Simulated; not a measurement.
Records of electronic-structure calculations.

```
KIn5S8 (Cm): relaxation for a chemical potential
1.0
     9.52162   -1.92373    0.02669
     9.52162    1.92373    0.02669
    -2.13123    0.00000    8.94072
K In S
1 5 8
Direct
  0.51917 0.51917 0.48703
  0.99978 0.99978 0.99880
  0.71293 0.71293 0.33668
  0.28805 0.28805 0.66149
  0.35454 0.35454 0.08984
  0.64645 0.64645 0.91158
  0.93112 0.93112 0.21777
  0.06986 0.06986 0.78289
  0.58501 0.58501 0.12759
  0.41484 0.41484 0.87293
  0.23586 0.23586 0.14943
  0.76446 0.76446 0.84927
  0.16396 0.16396 0.47707
  0.83498 0.83498 0.52114
# method: plane-wave PAW DFT, PBEsol; relaxation of a reference phase for chemical potentials; PAW set soft_1
# program: unnamed code
# settings: cutoff 420 eV, 7×7×3 k-mesh, smearing width 0.01 eV, PAW set soft 1
# cost: 1 run, 3 min in all on 4 threads of Arm Neoverse V2, shared host (the runs of this entry)
# formation energy from K (bcc), In (body-centred tetragonal) and S (Pnnm): -0.712 eV/atom
# volume per atom, start and end: 24.05 and 23.41 Å³
# cell vectors at the end, lengths: 9.714, 9.714, 9.191 Å
```

[Logs are printed without paths, hosts, clocks, repeated set-up lines and the standing remarks that a program may print on its own settings, such as how far it seeks lower states.]

[Hosts, paths, dates, database ids (printed as entryN), source tags and the programs' standing remarks are cut or masked in the printed files.]
